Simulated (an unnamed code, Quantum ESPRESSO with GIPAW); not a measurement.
# LiF: relaxing the structure ahead of an NMR calculation, part 2 of 2

Shieldings are sensitive to bond lengths. How much do they change when the atoms and cell of LiF are relaxed?

DFT, PBE, plane-wave PAW (pslibrary 1.0.0 recipes), relaxation.

So far. Step 2 (A first single point): At 3.6 GPa the cell is away from the equilibrium volume of this level: left free, it would expand.

### 3. Relaxation

Lattice and positions are set free, within the symmetry that the program keeps.

Input file relax.in:

```
&control
  calculation = 'vc-relax'
  prefix = 'x'
  outdir = './tmp/'
  pseudo_dir = './'
  nstep = 50
  forc_conv_thr = 6.0d-04
  etot_conv_thr = 1.0d-05
/
&system
  ibrav = 0
  nat = 4
  ntyp = 2
  ecutwfc = 55
  ecutrho = 330
  nbnd = 10
/
&electrons
  conv_thr = 1.0d-08
  mixing_beta = 0.7
  electron_maxstep = 100
/
&ions
/
&cell
  press_conv_thr = 0.5
/
ATOMIC_SPECIES
  F 18.998 F.pbe-n-kjpaw_psl.1.0.0-gipaw.UPF
  Li 6.940 Li.pbe-sl-kjpaw_psl.1.0.0-gipaw.UPF
CELL_PARAMETERS angstrom
  3.06093982 0.00000000 0.00000000
  -1.53046991 2.65085164 0.00000000
  0.00000000 0.00000000 4.80732457
ATOMIC_POSITIONS crystal
  F 0.66666667 0.33333333 0.49384374
  F 0.33333333 0.66666667 0.99384374
  Li 0.66666667 0.33333333 0.88115426
  Li 0.33333333 0.66666667 0.38115426
K_POINTS automatic
  6 6 3 0 0 0
```

Command:

```bash
$ mpirun -np 2 pw.x -nk 2 -in relax.in > relax.out
```

The log of the run:

```text
using ibrav=0 with symmetry is DISCOURAGED, use correct ibrav instead

     bravais-lattice index     =            0
     lattice parameter (alat)  =       5.7843  a.u.
     unit-cell volume          =     263.2330 (a.u.)^3
     number of atoms/cell      =            4
     number of atomic types    =            2
     number of electrons       =        20.00
     number of Kohn-Sham states=           10
     kinetic-energy cutoff     =      55.0000  Ry
     charge density cutoff     =     330.0000  Ry
     scf convergence threshold =      1.0E-08
     mixing beta               =       0.7000
     number of iterations used =            8  plain     mixing
     energy convergence thresh.=      1.0E-05
     force convergence thresh. =      6.0E-04
     press convergence thresh. =      5.0E-01
     Exchange-correlation= SLA-PW-PBX-PBC
                           (   1   4   3   4   0   0   0)
     nstep                     =           50

     celldm(1)=   5.784338  celldm(2)=   0.000000  celldm(3)=   0.000000
     celldm(4)=   0.000000  celldm(5)=   0.000000  celldm(6)=   0.000000

     crystal axes: (cart. coord. in units of alat)
               a(1) = (   1.000000   0.000000   0.000000 )
               a(2) = (  -0.500000   0.866025   0.000000 )
               a(3) = (   0.000000   0.000000   1.570539 )

     reciprocal axes: (cart. coord. in units 2 pi/alat)
               b(1) = (  1.000000  0.577350 -0.000000 )
               b(2) = (  0.000000  1.154701  0.000000 )
               b(3) = (  0.000000 -0.000000  0.636724 )

     PseudoPot. # 1 for F  read from file:
     ./F.pbe-n-kjpaw_psl.1.0.0-gipaw.UPF

     PseudoPot. # 2 for Li read from file:
     ./Li.pbe-sl-kjpaw_psl.1.0.0-gipaw.UPF

     atomic species   valence    mass     pseudopotential
     F                 7.00    18.99800     F ( 1.00)
     Li                3.00     6.94000     Li( 1.00)

     12 Sym. Ops. (no inversion) found ( 6 have fractional translation)

   Cartesian axes

     site n.     atom                  positions (alat units)
         1        F      tau(   1) = (   0.5000000   0.2886751   0.7756007  )
         2        F      tau(   2) = (  -0.0000000   0.5773503   1.5608701  )
         3        Li     tau(   3) = (   0.5000000   0.2886751   1.3838869  )
         4        Li     tau(   4) = (  -0.0000000   0.5773503   0.5986175  )

     number of k points=    14
                       cart. coord. in units 2pi/alat
        k(    1) = (   0.0000000   0.0000000   0.0000000), wk =   0.0185185
        k(    2) = (   0.0000000   0.0000000   0.2122414), wk =   0.0370370
        k(    3) = (   0.0000000   0.1924501   0.0000000), wk =   0.1111111
        k(    4) = (   0.0000000   0.1924501   0.2122414), wk =   0.2222222
        k(    5) = (   0.0000000   0.3849002   0.0000000), wk =   0.1111111
        k(    6) = (   0.0000000   0.3849002   0.2122414), wk =   0.2222222
        k(    7) = (   0.0000000  -0.5773503   0.0000000), wk =   0.0555556
        k(    8) = (   0.0000000  -0.5773503   0.2122414), wk =   0.1111111
        k(    9) = (   0.1666667   0.2886751   0.0000000), wk =   0.1111111
        k(   10) = (   0.1666667   0.2886751   0.2122414), wk =   0.2222222
[...]
Dense  grid:    26609 G-vectors     FFT dimensions: (  36,  36,  54)

     Smooth grid:    14485 G-vectors     FFT dimensions: (  27,  27,  48)

     Check: negative core charge=   -0.000003

     Initial potential from superposition of free atoms

     starting charge      19.9908, renormalised to      20.0000
     Starting wfcs are   18 randomized atomic wfcs

     Self-consistent Calculation

     iteration #  1     ecut=    55.00 Ry     beta= 0.70
     Davidson diagonalization with overlap
     ethr =  1.00E-02,  avg # of iterations =  1.0

     total energy              =    -149.18274931 Ry
     estimated scf accuracy    <       0.39445001 Ry

     iteration #  2     ecut=    55.00 Ry     beta= 0.70
     Davidson diagonalization with overlap
     ethr =  1.97E-03,  avg # of iterations =  3.6

     total energy              =    -149.30210554 Ry
     estimated scf accuracy    <       0.34073861 Ry

     iteration #  3     ecut=    55.00 Ry     beta= 0.70
     Davidson diagonalization with overlap
     ethr =  1.70E-03,  avg # of iterations =  2.0

     total energy              =    -149.36873161 Ry
     estimated scf accuracy    <       0.00218771 Ry

     iteration #  4     ecut=    55.00 Ry     beta= 0.70
     Davidson diagonalization with overlap
     ethr =  1.09E-05,  avg # of iterations =  5.9

     total energy              =    -149.37058987 Ry
     estimated scf accuracy    <       0.00109019 Ry

     iteration #  5     ecut=    55.00 Ry     beta= 0.70
     Davidson diagonalization with overlap
     ethr =  5.45E-06,  avg # of iterations =  2.0

     total energy              =    -149.37079618 Ry
     estimated scf accuracy    <       0.00000830 Ry

     iteration #  6     ecut=    55.00 Ry     beta= 0.70
     Davidson diagonalization with overlap
     ethr =  4.15E-08,  avg # of iterations =  6.5

     total energy              =    -149.37081188 Ry
     estimated scf accuracy    <       0.00000320 Ry

     iteration #  7     ecut=    55.00 Ry     beta= 0.70
     Davidson diagonalization with overlap
[...]
End final coordinates

     XML data file

     Final scf calculation at the relaxed structure.
     The G-vectors are recalculated for the final unit cell
     Results may differ from those at the preceding step.

     bravais-lattice index     =            0
     lattice parameter (alat)  =       5.7843  a.u.
     unit-cell volume          =     277.8138 (a.u.)^3
     number of atoms/cell      =            4
     number of atomic types    =            2
     number of electrons       =        20.00
     number of Kohn-Sham states=           10
     kinetic-energy cutoff     =      55.0000  Ry
     charge density cutoff     =     330.0000  Ry
     scf convergence threshold =      1.0E-10
     mixing beta               =       0.7000
     number of iterations used =            8  plain     mixing
     press convergence thresh. =      5.0E-01
     Exchange-correlation= SLA-PW-PBX-PBC
                           (   1   4   3   4   0   0   0)

     celldm(1)=   5.784338  celldm(2)=   0.000000  celldm(3)=   0.000000
     celldm(4)=   0.000000  celldm(5)=   0.000000  celldm(6)=   0.000000

     crystal axes: (cart. coord. in units of alat)
               a(1) = (   1.018905  -0.000000   0.000000 )
               a(2) = (  -0.509452   0.882397   0.000000 )
               a(3) = (   0.000000   0.000000   1.596596 )

     reciprocal axes: (cart. coord. in units 2 pi/alat)
               b(1) = (  0.981446  0.566638 -0.000000 )
               b(2) = (  0.000000  1.133276 -0.000000 )
               b(3) = ( -0.000000 -0.000000  0.626333 )

     PseudoPot. # 1 for F  read from file:
     ./F.pbe-n-kjpaw_psl.1.0.0-gipaw.UPF

     PseudoPot. # 2 for Li read from file:
     ./Li.pbe-sl-kjpaw_psl.1.0.0-gipaw.UPF

     atomic species   valence    mass     pseudopotential
     F                 7.00    18.99800     F ( 1.00)
     Li                3.00     6.94000     Li( 1.00)

     12 Sym. Ops. (no inversion) found ( 6 have fractional translation)

   Cartesian axes

     site n.     atom                  positions (alat units)
         1        F      tau(   1) = (   0.5094524   0.2941325   0.7884855  )
         2        F      tau(   2) = (  -0.0000000   0.5882649   1.5867834  )
         3        Li     tau(   3) = (   0.5094524   0.2941325   1.4068303  )
         4        Li     tau(   4) = (  -0.0000000   0.5882649   0.6085325  )

     number of k points=    14
                       cart. coord. in units 2pi/alat
[...]
k(   10) = (   0.1635743   0.2833191   0.2087775), wk =   0.2222222
        k(   11) = (   0.1635743   0.4721984  -0.0000000), wk =   0.2222222
        k(   12) = (   0.1635743   0.4721984   0.2087775), wk =   0.4444444
        k(   13) = (   0.3271487   0.5666381  -0.0000000), wk =   0.0370370
        k(   14) = (   0.3271487   0.5666381   0.2087775), wk =   0.0740741

     Dense  grid:    28061 G-vectors     FFT dimensions: (  36,  36,  54)

     Smooth grid:    15259 G-vectors     FFT dimensions: (  27,  27,  48)

     Check: negative core charge=   -0.000003

     Initial potential from superposition of free atoms

     starting charge      19.9908, renormalised to      20.0000
     Starting wfcs are   18 randomized atomic wfcs

     Self-consistent Calculation

[...]
total energy              =    -149.37273533 Ry
[...]
iteration #  6     ecut=    55.00 Ry     beta= 0.70
     Davidson diagonalization with overlap
     ethr =  6.88E-08,  avg # of iterations =  6.0

     total energy              =    -149.37275227 Ry
     estimated scf accuracy    <       0.00000357 Ry

     iteration #  7     ecut=    55.00 Ry     beta= 0.70
     Davidson diagonalization with overlap
     ethr =  1.79E-08,  avg # of iterations =  2.0

     total energy              =    -149.37275265 Ry
     estimated scf accuracy    <       0.00000028 Ry

     iteration #  8     ecut=    55.00 Ry     beta= 0.70
     Davidson diagonalization with overlap
     ethr =  1.39E-09,  avg # of iterations =  3.9

     total energy              =    -149.37275277 Ry
     estimated scf accuracy    <          4.5E-09 Ry

     iteration #  9     ecut=    55.00 Ry     beta= 0.70
     Davidson diagonalization with overlap
     ethr =  2.27E-11,  avg # of iterations =  6.4

     total energy              =    -149.37275277 Ry
     estimated scf accuracy    <          9.1E-10 Ry

     iteration # 10     ecut=    55.00 Ry     beta= 0.70
     Davidson diagonalization with overlap
     ethr =  4.56E-12,  avg # of iterations =  2.1

     End of self-consistent calculation
     [one-electron energies left out]

!    total energy              =    -149.37275277 Ry
     total all-electron energy =      -430.198212 Ry
     estimated scf accuracy    <          9.6E-12 Ry

     The total energy is the sum of the following terms:
     one-electron contribution =     -69.90488587 Ry
     hartree contribution      =      42.23162494 Ry
     xc contribution           =     -26.74054074 Ry
     ewald contribution        =     -72.78566141 Ry
     one-center paw contrib.   =     -22.17328970 Ry

     convergence has been achieved in  10 iterations

     Forces acting on atoms (cartesian axes, Ry/au):

     atom    1 type  1   force =     0.00000000    0.00000000    0.00001014
     atom    2 type  1   force =    -0.00000000   -0.00000000    0.00001014
     atom    3 type  2   force =    -0.00000000   -0.00000000   -0.00001014
     atom    4 type  2   force =     0.00000000    0.00000000   -0.00001014

     Total force =     0.000020     Total SCF correction =     0.000001

     Computing stress (Cartesian axis) and pressure

          total   stress  (Ry/bohr**3)                   (kbar)     P=       -1.19
  -0.00000845   0.00000000   0.00000000           -1.24        0.00        0.00
   0.00000000  -0.00000845   0.00000000            0.00       -1.24        0.00
   0.00000000   0.00000000  -0.00000741            0.00        0.00       -1.09

     Rough estimate of the error that the scf leaves in this stress (largest component):     0.01 kbar

     WARNING: with the G-vectors of the final cell the stress error is     1.24 kbar (threshold  0.50)
     and the largest force  1.0E-05 Ry/bohr (threshold  6.0E-04). At least one is too large:
     relax again from the final structure, or raise ecutwfc

     XML data file, charge density, pseudopotentials, collected wavefunctions

   JOB DONE.
```

Step by step:

```
step  energy less that of the first step (eV)  largest force (eV/Å)  volume (Å³)
   1                                   0.0000                0.0015        39.01
   2                                  -0.0099                0.0003        39.61
   3                                  -0.0167                0.0000        40.29
   4                                  -0.0198                0.0001        41.10
   5                                  -0.0199                0.0002        41.17
   6                                  -0.0264                0.0003        41.17
```

| conventional cell, symmetrised | before | after | change |
| --- | --- | --- | --- |
| a (Å) | 3.061 | 3.119 | +1.9 % |
| b (Å) | 3.061 | 3.119 | +1.9 % |
| c (Å) | 4.807 | 4.887 | +1.7 % |
| volume (Å³/atom) | 9.75 | 10.29 | +5.5 % |

Final coordinates:

```
F Li
1.0
     3.11881    0.00000    0.00000
    -1.55940    2.70097    0.00000
     0.00000    0.00000    4.88708
F Li
2 2
Direct
  0.66667 0.33333 0.49385
  0.33333 0.66667 0.99385
  0.66667 0.33333 0.88114
  0.33333 0.66667 0.38114
```

The relaxation ends with a largest force of 2.6e-4 eV/Å.

### 4. Shieldings on the relaxed structure

The current that a uniform magnetic field induces gives the shielding at each nucleus.

pw.x and gipaw.x (a patched development version of Quantum ESPRESSO), PBE, 55 Ry, mesh 7×7×4.

Input file nmr.in:

```
&inputgipaw
  job = 'nmr'
  prefix = 'x'
  tmp_dir = './tmp/'
  restart_mode = 'from_scratch'
  verbosity = 'low'
  q_gipaw = 0.01
  spline_ps = .true.
  conv_threshold = 1.0d-14
  use_nmr_macroscopic_shape = .true.
  pawproj(1) = .true.
  pawproj(2) = .true.
/
```

Command:

```bash
$ mpirun -np 2 gipaw.x -nk 2 -in nmr.in > nmr.out
```

The log of the run:

```text
[banner, memory and clock lines left out]
[a note of our patched build left out]

     Parallelizing q-star over 1 images

     IMPORTANT: XC functional enforced from input :
     Exchange-correlation= PBE
                           (   1   4   3   4   0   0   0)
     Any further DFT definition will be discarded
     Please, verify this is what you really want

     Check: negative core charge=   -0.000003
[...]
WARNING: some symmetry operations do not permute x, y and z, so the susceptibility and the shape term are
     wrong: all shieldings move alike (in wurtzite BN nosym gave 13 and 6 ppm more at 3 and 6 points an axis).
     Run pw.x with nosym, and raise the mesh until the susceptibility stays

     alpha_pv=     80.9988 eV

     spline_ps is .false., expect some extrapolation errors

     q-space interpolation up to    66.00 Rydberg

     GIPAW job: nmr
     NMR macroscopic correction: yes
             0.6667          0.0000          0.0000
             0.0000          0.6667          0.0000
             0.0000          0.0000          0.6667
[...]
Paramagnetic US L_R Q_R contribution in ppm:

     Atom  1  F   pos: (  0.500000  0.288675  0.773856)  para_lq sigma:        -298.98
[...]
Atom  2  F   pos: ( -0.000000  0.577350  1.557342)  para_lq sigma:        -298.98
[...]
Atom  3  Li  pos: (  0.500000  0.288675  1.380728)  para_lq sigma:          -0.30
[...]
Atom  4  Li  pos: ( -0.000000  0.577350  0.597242)  para_lq sigma:          -0.30
[...]
Total NMR chemical shifts in ppm: ---------------------------------------
     (adopting the Simpson convention for anisotropy and asymmetry)-----------

     Atom  1  F   pos: (  0.500000  0.288675  0.773856)  Total sigma:         376.36
[...]
F       1    anisotropy:     -1.16    eta:    0.0000
[...]
Atom  2  F   pos: ( -0.000000  0.577350  1.557342)  Total sigma:         376.36
[...]
Atom  3  Li  pos: (  0.500000  0.288675  1.380728)  Total sigma:          87.39
[...]
Li      3    anisotropy:     -2.19    eta:    0.0000
[...]
Atom  4  Li  pos: ( -0.000000  0.577350  0.597242)  Total sigma:          87.39
[...]
```

Before and after, with the shape term (5.3 ppm in this log) taken off:

| site | atom no. | mean bond before (Å) | after (Å) | σ_iso before (ppm) | after (ppm) |
| --- | --- | --- | --- | --- | --- |
| F | 1 | 1.852 | 1.885 | 367.0 | 371.1 |
| Li | 3 | 1.852 | 1.885 | 81.49 | 82.08 |

### 5. Results

| Item | Value |
| --- | --- |
| σ_iso of F | 371.1 ppm |
| σ_iso of Li | 82.08 ppm |

**Reading.** The largest change of shielding is +4.0 ppm, on F. The largest move of an atom is 0.000 Å in the cell's frame. This build of gipaw.x prints that it is not audited and that its numbers are no references by themselves. The session's other runs are not shown; 1 of its 17 runs failed.

[Banner, clock, file and message-heading lines were taken out of the pw.x and gipaw.x logs.]

[Logs are printed without paths, hosts, clocks, repeated set-up lines and the standing remarks that a program may print on its own settings, such as how far it seeks lower states.]

[Hosts, paths, dates, database ids (printed as entryN), source tags and the programs' standing remarks are cut or masked in the printed files.]

[This study's Quantum ESPRESSO runs used a patched development version (8.0dev).]
